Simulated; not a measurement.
**Starting-point dependence of the GW gap of HgS (P3_221)**

How much of the starting functional survives in the G0W0 gap of HgS (P3_221)?

Program: an electronic-structure code. Level of theory: G0W0 on several functionals, plane waves, PAW. Results are calculated unless marked as measured.

In doubt: masses and optical values from hybrid runs of this build are listed as unsure (step 4), which bears on the screening that GW takes from such a start.

### 1. The starting structure

It takes space group P3_221 (No. 154, trigonal). The conventional cell has a = 4.431 Å, b = 4.431 Å, c = 9.746 Å, α = 90.00°, β = 90.00°, γ = 120.00°. Hg has 2 S at 2.39 Å nearest. Nearest to S lie 2 Hg at 2.39 Å. Farther neighbours and most contacts between anions are not listed.

The cell and positions are those that the Materials Project relaxed with its own functionals (PBE, PBE+U or r2SCAN), kept fixed. Spin-orbit coupling is left out unless a step names it. The default PAW set here is soft_2. Its files were made with PBE.

### 2. G0W0 on LDA

G0W0 replaces the xc potential by the self-energy, built once from these orbitals. Only a window of levels is corrected, while the sums run over the empty bands that the input names.

This step: G0W0 on LDA, plane waves, PAW.

The input, input.yaml:

```yaml
crystal:
  lattice:
    - [4.4307081365, 0.0, 0.0]
    - [-2.2153540683, 3.837105803, 0.0]
    - [0.0, 0.0, 9.745591]
  atoms:
    - { symbol: Hg, position: [0.24155, 0.0, 0.66666667] }
    - { symbol: Hg, position: [0.75845, 0.75845, 0.0] }
    - { symbol: Hg, position: [0.0, 0.24155, 0.33333333] }
    - { symbol: S, position: [0.543488, 0.0, 0.16666667] }
    - { symbol: S, position: [0.456512, 0.456512, 0.5] }
    - { symbol: S, position: [0.0, 0.543488, 0.83333333] }
kpoints:
  mp_grid: { grid: [6, 6, 2] }
hamiltonian:
  xc: lda
scf:
  occupations: { method: fixed }
gw:
  n_empty_bands: 457
  ecut_chi: 114
  qp_bands: [v2, c2]
  qp_kpoints: band_edges
  screening: { model: contour_deformation }
```

Launch:

```sh
$ dft run input.yaml --threads 3 --pin off --max-ram 64512MiB --backend cuda --events-out ev --progress --plain --runs-dir out --devices 1 --max-vram 24GiB  # rebuilt from the run's record
```

Numbers of over 12 decimals in the logs are rounded to 6 here.

The log of the run:

```text
GPUs: using 1 of 1 available (devices: 1).
Engine: dft, x86_64-unknown-linux-gnu
Pseudopotentials: kind: paw
Pseudopotential: Hg, paw, valence charge 20, recommended cutoff 420 eV (normal), Hg.paw
Pseudopotential: S, paw, valence charge 6, recommended cutoff 420 eV (normal), S.paw
Functional definition: SPW92
  exchange = slater_x
  correlation = pw_c
device memory: the entry about to start is reckoned to put 2.6 GiB on a device that reports 70.5 GiB free (of which the cap on the GPU budget leaves the run 24.0 GiB)
GPU FFT provider: cuFFT
GPU libraries: cuBLAS 13.8.2, cuFFT 12.4.0, cuSOLVER 12.3.4
Crystal: 6 atoms, lattice volume = 165.686 Å³
Basis set: ecut = 420 eV, 3267 PW (Γ)
Bands: 47, of which v1, the nominal top of the filled ones, is band 39 counted from 1 (38 counted from 0)
Symmetry: 6 space group operations
Space group: P3221 (ITA 154), of the structure as read, at distance tolerance 5.5e-5 Å
k-points: 14 of 72 (time reversal used)
Non-local potential: Hg, projectors of the file, l = 0: 3, l = 1: 2, l = 2: 2, l = 3: 1
Non-local potential: S, projectors of the file, l = 0: 2, l = 1: 2, l = 2: 2
PAW form: soft (Blöchl's): semilocal exchange-correlation on the pseudo side does not see the compensation charge
PAW frozen core: Hg, regenerated for the run's functional, and the local potential with it (the file was generated under x = pbe(κ = 0.804, μ = 0.219515), c = pbe(β = 0.066725))
PAW frozen core: S, regenerated for the run's functional, and the local potential with it (the file was generated under x = pbe(κ = 0.804, μ = 0.219515), c = pbe(β = 0.066725))
PAW one-centre angular grid: Hg, 590 points (default); XC on 64 Gauss nodes
PAW one-centre angular grid: S, 110 points (default); XC on 64 Gauss nodes
Initial density: superposition of atomic densities (neutral atoms: chi_scale 0, normalization atom), corrected by the library's trained network
Initial wavefunctions: pseudopotential atomic-orbital guess
GPU buffer pool allocated for 64800 grid points (all kernels)
GPU transforms: local potential and band sums: pruned to the plane-wave sphere, on 30×30×72
Functional: x = slater, c = lda
SCF iter   1: F=—  HF=-43176.386970 eV  |F-HF|=—  |Δ(HF+E_count)|=         —  Δρ=5.48e-3  dr2=5.73e-2  ethr=1.77e-3  ⟨swp⟩=5.0  Hψ=2406  notcnv=0  defer=76
preconditioner: auto → Resta (q_TF=auto, 2.406 Å⁻¹)  ε∞=5.8  [insulator: Δε(μ)=1.519 eV  Ē_g=9.712 eV  n_scr=36 (ndim 8)  ℏωp=21.2 eV  f_vac=0.078  ε∞_Penn≈5.8]
SCF iter   2: F=—  HF=-43176.372657 eV  |F-HF|=—  |Δ(HF+E_count)|=   1.43e-2  Δρ=2.80e-3  dr2=1.43e-2  ethr=7.35e-5  ⟨swp⟩=2.0  Hψ=801  notcnv=0  defer=81
SCF iter   3: F=—  HF=-43176.368383 eV  |F-HF|=—  |Δ(HF+E_count)|=   4.27e-3  Δρ=4.68e-4  dr2=5.17e-4  ethr=1.83e-5  ⟨swp⟩=2.0  Hψ=750  notcnv=0  defer=81
SCF iter   4: F=—  HF=-43176.368378 eV  |F-HF|=—  |Δ(HF+E_count)|=   4.58e-6  Δρ=1.65e-4  dr2=4.69e-5  ethr=6.63e-7  ⟨swp⟩=2.4  Hψ=981  notcnv=0  defer=75
SCF iter   5: F=—  HF=-43176.368387 eV  |F-HF|=—  |Δ(HF+E_count)|=   8.99e-6  Δρ=5.52e-5  dr2=6.72e-6  ethr=6.02e-8  ⟨swp⟩=2.0  Hψ=1041  notcnv=0  defer=48
SCF iter   6: F=—  HF=-43176.368388 eV  |F-HF|=—  |Δ(HF+E_count)|=   1.25e-6  Δρ=1.19e-5  dr2=2.87e-7  ethr=8.61e-9  ⟨swp⟩=2.1  Hψ=943  notcnv=0  defer=49
SCF iter   7: F=-43176.368389 eV  HF=-43176.368389 eV  |F-HF|=3.76e-9  |Δ(HF+E_count)|=   1.58e-7  Δρ=2.35e-6  dr2=1.23e-8  ethr=1.28e-10  ⟨swp⟩=9.4  Hψ=2200  notcnv=0
SCF 1 converged in 7 iterations: F = -43176.368389 eV  dr2 = 1.23e-8
  greatest PAW one-centre occupation: 1.000 electrons in one spin orbital (limit 2), on the Hg atom at site 1 (counted from 0), in its partial waves of l = 0
device memory: the entry about to start is reckoned to put 3.3 GiB (of the 3.3 GiB reckoned in all, the device holds 0.1 GiB already) on a device that reports 70.4 GiB free (of which the cap on the GPU budget leaves the run 24.0 GiB)
NSCF: frozen V_eff on 14 k-points
the band table was solved once the SCF had ended and its energy, with any forces and stress, was formed, with the checks that follow a solve (2513 applications of the Hamiltonian). They found nothing against the state; the energy, forces and stress were not computed again (output.eigenvalues in the input reference)
device memory: the entry about to start is reckoned to put 7.0 GiB on a device that reports 70.5 GiB free (of which the cap on the GPU budget leaves the run 24.0 GiB)
NSCF: frozen V_eff on 14 k-points
G₀W₀ screening: q 1/14
[... further progress lines ...]
SCF converged after 7 iterations
Free energy (F): -43176.368389 eV
Harris-Foulkes:  -43176.368389 eV  (|F-HF|=3.76e-9)
Internal energy: -43176.368389 eV  (E = F + TS)
E sigma→0 (E₀):  -43176.368389 eV
Fermi energy:    6.203872 eV
--- Per-component energies (eV) ---
  E_band       = -1611.345721
  E_kinetic    = 2123.581537
  E_local      = -10665.478640  (includes V_loc(G=0)·N_el)
  E_nonlocal   = 330.085125
  E_hartree    = 4499.987598
  E_xc         = -939.777887
  E_vxc        = -1041.588906  (∫ρ·V_xc dr)
  E_paw        = -30670.974015  (= ΣΔE_a)
  E_vpaw       = -1357.919494  (= ΣTr[D̂ρ^β])
  E_aug_tail   = 0.002527  (compensation charges beyond the density's cutoff)
  E_ewald      = -7855.982503
  E_core_change = 2.187871  (= ΣΔE_core)
  E_smearing   = -0.000000  (= −TS)
  E_closure    = 0.000000  (closes the sum)
  Σ components = -43176.368389   (vs F -43176.368389, Δ=0.00e0)
--- Band table (eV; the first three rows and the last of 14) ---
  k-point 0: bands = [... 35 lower, 4.9715, 6.1044, 6.1924, 6.1924, 7.7583, 9.4585, 9.4585, 10.7072, ... 4 higher]
  k-point 1: bands = [... 35 lower, 5.0382, 6.1407, 6.2039, 6.2039, 8.5291, 8.5291, 9.1848, 10.6178, ... 4 higher]
  k-point 2: bands = [... 35 lower, 5.1228, 5.6892, 5.9350, 6.1332, 8.1058, 9.6228, 9.8453, 10.2934, ... 4 higher]
  k-point 13: bands = [... 35 lower, 4.4451, 4.8577, 4.8577, 5.6609, 9.1336, 9.5031, 9.5031, 10.8978, ... 4 higher]
--- G₀W₀: contour deformation, 7 samples at zero and on the imaginary axis and 1 off it, 72 q-points, 457 empty bands' worth ---
  eigenvalues of the whole cell's RPA ε∞ on this k-mesh (on a slab, of 1 + 4πα/V) = 5.9794, 5.9794, 8.3826; static W/v taken at q = 0 is 0.143761
  bands read: the sum over 496 bands ends inside a degenerate multiplet in 1 slot, whose members it reads at an even weight; the widest, k=13: bands 496 to 497 (counted from 1) at 1/2 each
  gw.qp_kpoints: band_edges: 13 of 14 stored k-points solved, in 1 pass; an edge of the gap read off the rows below is read off those points alone
    valence top: of the k-points left out ik 13 came nearest to being solved in a further pass, in band 39 (counted from 1, as in the quasiparticle table): it holds the edge there only if its correction is more favourable than any solved in that band by at least 0.527 eV; those differ by 0.025 eV
    conduction bottom: of the k-points left out ik 13 came nearest to being solved in a further pass, in band 40 (counted from 1, as in the quasiparticle table): it holds the edge there only if its correction is more favourable than any solved in that band by at least 1.375 eV; those differ by 0.128 eV
    ik  band        ε_KS         Σx   Σc(E_QP)       V_xc       Z   E_QP_lin       E_QP  E_QP is
     0    38      6.1924   -19.7741     2.4120   -16.8916  0.7272     5.7170     5.7219  root
     0    39      6.1924   -19.7741     2.4120   -16.8916  0.7272     5.7170     5.7219  root
     0    40      7.7583   -14.7863    -2.7850   -18.1021  0.7663     8.2924     8.2891  root
     0    41      9.4585    -9.6091    -3.7599   -13.9304  0.7731    10.0258    10.0198  root
     1    38      6.2039   -19.9340     2.4383   -17.0177  0.7274     5.7208     5.7259  root
     1    39      6.2039   -19.9340     2.4383   -17.0177  0.7274     5.7208     5.7259  root
     1    40      8.5291   -13.2905    -3.4059   -17.3136  0.7618     9.1524     9.1463  root
     1    41      8.5291   -13.2905    -3.4059   -17.3136  0.7618     9.1524     9.1463  root
     2    38      5.9350   -19.4278     2.5177   -16.4258  0.7234     5.4451     5.4509  root
     2    39      6.1332   -19.4127     2.4092   -16.5304  0.7261     5.6551     5.6602  root
     2    40      8.1058   -13.2109    -3.1759   -16.9528  0.7660     8.6761     8.6718  root
     2    41      9.6228   -11.5471    -4.0714   -16.3175  0.7513    10.3336    10.3216  root
     3    38      5.9071   -18.9735     2.5333   -15.9559  0.7202     5.4169     5.4228  root
     3    39      6.1299   -19.8521     2.3970   -16.9842  0.7290     5.6540     5.6590  root
     3    40      8.7028   -12.7686    -3.5746   -16.9822  0.7612     9.3488     9.3418  root
     3    41      8.7853   -12.6106    -3.5899   -16.8277  0.7604     9.4195     9.4126  root
     4    38      5.7359   -19.4865     2.5089   -16.4958  0.7238     5.2483     5.2542  root
     4    39      5.9345   -19.2461     2.4221   -16.3437  0.7258     5.4487     5.4542  root
     4    40      8.6961   -11.4648    -3.5877   -15.6829  0.7664     9.3332     9.3265  root
     4    41      9.0949   -11.1736    -3.8117   -15.6206  0.7619     9.7380     9.7302  root
     5    38      5.7090   -18.6563     2.5015   -15.6776  0.7195     5.2258     5.2318  root
     5    39      5.8968   -19.3285     2.4247   -16.4280  0.7259     5.4154     5.4209  root
     5    40      8.5657   -12.0953    -3.5698   -16.3118  0.7671     9.2191     9.2124  root
     5    41      9.0258   -10.5934    -3.7405   -14.9515  0.7665     9.6503     9.6434  root
[...]
11    38      5.4386   -18.7120     2.4738   -15.7613  0.7211     4.9554     4.9618  root
    11    39      5.7611   -19.0933     2.3798   -16.2418  0.7268     5.2839     5.2894  root
    11    40      8.7199   -11.0022    -3.6603   -15.2947  0.7692     9.3585     9.3520  root
    11    41      9.1542   -11.0832    -3.7918   -15.5315  0.7604     9.8190     9.8106  root
    12    38      5.6112   -19.2084     2.3327   -16.4133  0.7277     5.1436     5.1488  root
    12    39      5.6112   -19.2084     2.3327   -16.4133  0.7277     5.1436     5.1488  root
    12    40      8.8684   -10.1415    -3.8506   -14.6508  0.7758     9.5347     9.5271  root
    12    41      9.0275   -10.2651    -3.8803   -14.8143  0.7676     9.7046     9.6963  root
```

Wall time 24 s (1 × NVIDIA H100 80GB HBM3 (shared by 3 runs) with 3 threads of AMD EPYC 7R13 (Zen 3), shared host); peak memory 2.1 GiB.

This step gave:

```
bands summed                                 : 496
RPA ε∞ on this mesh (eigenvalues)            : 5.979, 5.979, 8.383
plane waves in the screening matrix          : 461
q-points in the mesh                         : 72
G0W0 gap on the mesh                         : 2.563 eV
k of the valence top                         : 0, 0, -0.5
k of the conduction bottom                   : 0, 0, 0
starting gap on the mesh                     : 1.554 eV
Z at the valence top                         : 0.7274
Z at the conduction bottom                   : 0.7663
least direct G0W0 gap on the computed points : 2.567 eV
```

The gap on the mesh goes from 1.55 eV to 2.56 eV, a correction of +1.01 eV. Between the two edge states, bare exchange in place of the xc potential would open the gap by 6.23 eV, and correlation takes back 5.22 eV.

### 3. G0W0 on PBE

One-shot GW remembers its start. Another functional's orbitals and levels show by how much.

This step: G0W0 on PBE, plane waves, PAW.

Changes to input.yaml since step 2:

```diff
@@ -15,3 +15,3 @@
 hamiltonian:
-  xc: lda
+  xc: pbe
 scf:
```

The log of the run:

```text
GPUs: using 1 of 1 available (devices: 1).
[...]
GPU FFT provider: cuFFT
GPU libraries: cuBLAS 13.8.2, cuFFT 12.4.0, cuSOLVER 12.3.4
Crystal: 6 atoms, lattice volume = 165.686 Å³
Basis set: ecut = 420 eV, 3267 PW (Γ)
Bands: 47, of which v1, the nominal top of the filled ones, is band 39 counted from 1 (38 counted from 0)
[... 1 set-up line as in the run before ...]
[...]
k-points: 14 of 72 (time reversal used)
[...]
GPU buffer pool allocated for 64800 grid points (all kernels)
[...]
SCF iter   1: F=—  HF=-44147.460538 eV  |F-HF|=—  |Δ(HF+E_count)|=         —  Δρ=1.25e-3  dr2=2.07e-3  ethr=1.77e-3  ⟨swp⟩=5.0  Hψ=2412  notcnv=0  defer=76
[...]
SCF iter   6: F=-44147.461770 eV  HF=-44147.461770 eV  |F-HF|=2.42e-8  |Δ(HF+E_count)|=   3.34e-7  Δρ=3.52e-6  dr2=2.54e-8  ethr=1.28e-10  ⟨swp⟩=10.1  Hψ=2487  notcnv=0
SCF 1 converged in 6 iterations: F = -44147.461770 eV  dr2 = 2.54e-8
[...]
NSCF: frozen V_eff on 14 k-points
[...]
G₀W₀ screening: q 1/14
[... further progress lines ...]
SCF converged after 6 iterations
Free energy (F): -44147.461770 eV
[...]
Internal energy: -44147.461770 eV  (E = F + TS)
E sigma→0 (E₀):  -44147.461770 eV
Fermi energy:    6.485242 eV
[...]
--- Band table (eV; the first three rows and the last of 14) ---
  k-point 0: bands = [... 35 lower, 5.2782, 6.3829, 6.4735, 6.4735, 8.1823, 9.9375, 9.9375, 11.1694, ... 4 higher]
  k-point 1: bands = [... 35 lower, 5.3499, 6.4197, 6.4852, 6.4852, 8.9604, 8.9604, 9.7233, 11.0331, ... 4 higher]
  k-point 2: bands = [... 35 lower, 5.4353, 5.9977, 6.2245, 6.4198, 8.5454, 10.0499, 10.2839, 10.7930, ... 4 higher]
  k-point 13: bands = [... 35 lower, 4.7753, 5.1984, 5.1984, 5.9864, 9.5588, 9.9224, 9.9224, 11.3951, ... 4 higher]
[...]
0    38      6.4735   -19.8649     2.4954   -16.7529  0.7313     5.8486     5.8570  root
     0    39      6.4735   -19.8649     2.4954   -16.7529  0.7313     5.8486     5.8570  root
     0    40      8.1823   -14.5419    -2.7803   -17.6580  0.7712     8.5192     8.5180  root
     0    41      9.9375    -9.7560    -3.6990   -13.7636  0.7750    10.2478    10.2461  root
     1    38      6.4852   -20.0208     2.5186   -16.8784  0.7315     5.8529     5.8615  root
     1    39      6.4852   -20.0208     2.5186   -16.8784  0.7315     5.8529     5.8615  root
     1    40      8.9604   -13.1450    -3.3560   -16.9192  0.7664     9.3811     9.3786  root
     1    41      8.9604   -13.1450    -3.3560   -16.9192  0.7664     9.3811     9.3786  root
[...]
13    38      5.1984   -18.0885     2.8295   -14.5832  0.7108     4.5047     4.5227  root
    13    39      5.9864   -18.9958     2.3780   -15.9498  0.7347     5.3076     5.3185  root
    13    40      9.5588   -10.7720    -3.6976   -14.9242  0.7658    10.0169    10.0134  root
    13    41      9.9224   -11.8559    -3.9441   -16.3139  0.7545    10.4418    10.4362  root
```

It took 36 s on 1 × NVIDIA H100 80GB HBM3 (shared by 3 runs) with 3 threads; peak memory 2.1 GiB; 40 s of CPU time.

Numbers from this step:

| Property | Result |
| --- | --- |
| bands summed | 496 |
| RPA ε∞ on this mesh (eigenvalues) | 5.538, 5.538, 7.731 |
| plane waves in the screening matrix | 461 |
| q-points in the mesh | 72 |
| G0W0 gap on the mesh | 2.657 eV |
| k of the valence top | 0, 0, -0.5 |
| k of the conduction bottom | 0, 0, 0 |
| starting gap on the mesh | 1.697 eV |
| Z at the valence top | 0.7315 |
| Z at the conduction bottom | 0.7712 |
| least direct G0W0 gap on the computed points | 2.661 eV |

Against the run with 6×6×2 mesh, 457 empty bands, screening to 114 eV on LDA, the gap moves by +0.09 eV, while the start moved by +0.14 eV.

### 4. G0W0 on HSE06

This step: G0W0 on HSE06, plane waves, PAW.

Changes to input.yaml since step 3:

```diff
@@ -15,3 +15,3 @@
 hamiltonian:
-  xc: pbe
+  xc: hse06
 scf:
```

The log of the run:

```text
GPUs: using 1 of 1 available (devices: 1).
[...]
davidson cushion auto → on  (no smearing: the cushion is to keep the highest requested band from converging to the state above it; pin scf.eigensolver.cushion to override)
[...]
GPU FFT provider: cuFFT
GPU libraries: cuBLAS 13.8.2, cuFFT 12.4.0, cuSOLVER 12.3.4
Crystal: 6 atoms, lattice volume = 165.686 Å³
Basis set: ecut = 420 eV, 3267 PW (Γ)
[...]
1    40      9.3149   -12.4417    -3.3108   -16.0695  0.8001     9.6330     9.6320  root
     1    41      9.3149   -12.4417    -3.3108   -16.0695  0.8001     9.6330     9.6320  root
[...]
13    38      4.4249   -18.1054     2.5073   -15.3443  0.7528     4.1699     4.1712  root
    13    39      5.3130   -19.1078     2.1171   -16.7251  0.7711     5.0463     5.0474  root
    13    40      9.9793   -10.0605    -3.5685   -13.9328  0.8005    10.2841    10.2831  root
    13    41     10.4250   -11.2779    -3.8125   -15.4342  0.7914    10.7704    10.7689  root
[key lines of the parts left out:]
Free energy (F): -44159.024342 eV
Fermi energy:    5.790851 eV
```

Elapsed: 1.8 min, on 1 × NVIDIA H100 80GB HBM3 (shared by 3 runs) with 3 threads; peak memory 2.5 GiB.

This step gave:

| Item | Value |
| --- | --- |
| bands summed | 496 |
| RPA ε∞ on this mesh (eigenvalues) | 4.423, 4.423, 5.776 |
| plane waves in the screening matrix | 461 |
| G0W0 gap on the mesh | 3.156 eV |
| k of the valence top | 0, 0, -0.5 |
| k of the conduction bottom | 0, 0, 0 |
| starting gap on the mesh | 2.626 eV |
| least direct G0W0 gap on the computed points | 3.161 eV |

Against the run with 6×6×2 mesh, 457 empty bands, screening to 114 eV on PBE, the gap moves by +0.50 eV, while the start moved by +0.93 eV.

### 5. The starts together

All on the 6×6×2 mesh with 457 empty bands and screening to 114 eV. Times are wall times on 1 × NVIDIA H100 80GB HBM3 (shared by 3 runs) with 3 threads of AMD EPYC 7R13 (Zen 3), shared host, good to a factor of about two.

```
start  starting gap (eV)  shift (eV)  G0W0 gap (eV)  RPA ε∞ (harmonic mean)  Z (valence, conduction)     time
  LDA               1.55       +1.01           2.56                    6.61               0.73, 0.77     24 s
  PBE               1.70       +0.96           2.66                    6.12               0.73, 0.77     36 s
HSE06               2.63       +0.53           3.16                    4.80               0.77, 0.81  1.8 min
```

The parts of the quasiparticle energy at the two band edges (eV; QP = start + Σx + Σc − Vxc):

```
  run               edge  start      Σx     Σc     Vxc     Z    QP
  LDA        valence top   6.20  -19.93   2.44  -17.02  0.73  5.73
  LDA  conduction bottom   7.76  -14.79  -2.79  -18.10  0.77  8.29
  PBE        valence top   6.49  -20.02   2.52  -16.88  0.73  5.86
  PBE  conduction bottom   8.18  -14.54  -2.78  -17.66  0.77  8.52
HSE06        valence top   5.79  -19.96   2.24  -17.51  0.77  5.58
HSE06  conduction bottom   8.42  -13.53  -2.91  -16.76  0.81  8.74
```

For a hybrid start, Vxc holds its share of exact exchange.

### 6. Outcome

- G0W0@LDA: 2.56 eV (start 1.55 eV)
- G0W0@PBE: 2.66 eV (start 1.70 eV)
- G0W0@HSE06: 3.16 eV (start 2.63 eV)
- known limits: not at the basis limit; no spin-orbit coupling

What this shows: The starting gaps span 1.07 eV and the G0W0 gaps 0.59 eV. Between LDA and HSE06, 0.59 eV of the 1.07 eV survives, 55 %. HSE06 screens less than LDA (ε∞ 4.80 against 6.61). Of the 0.59 eV by which its G0W0 gap is higher, the correlation part gives +0.07 eV, and exchange with the one-particle terms, which follow the orbitals, +0.52 eV. The smallest correction, +0.53 eV, is on HSE06, the start nearest to reproducing itself. Bands and cutoff are finite, so the gap is not at the basis limit. The miss can reach some tenths of an eV and take either sign; the mesh is an error of its own. The many-body steps are scalar-relativistic: spin-orbit coupling is not in them.

[Paths, hosts, dates, memory and timing lines, banners, echoed tables and standing remarks are left out of the program output.]

[Logs are printed without paths, hosts, clocks, repeated set-up lines and the standing remarks that a program may print on its own settings, such as how far it seeks lower states.]

[Runs of the session that timed out or met a known fault of the program may be left out.]

[Cells called generated may have been cut or substituted from an entry of the Crystallography Open Database or the Materials Project.]

[Hosts, paths, dates, database ids (printed as entryN), source tags and the programs' standing remarks are cut or masked in the printed files.]
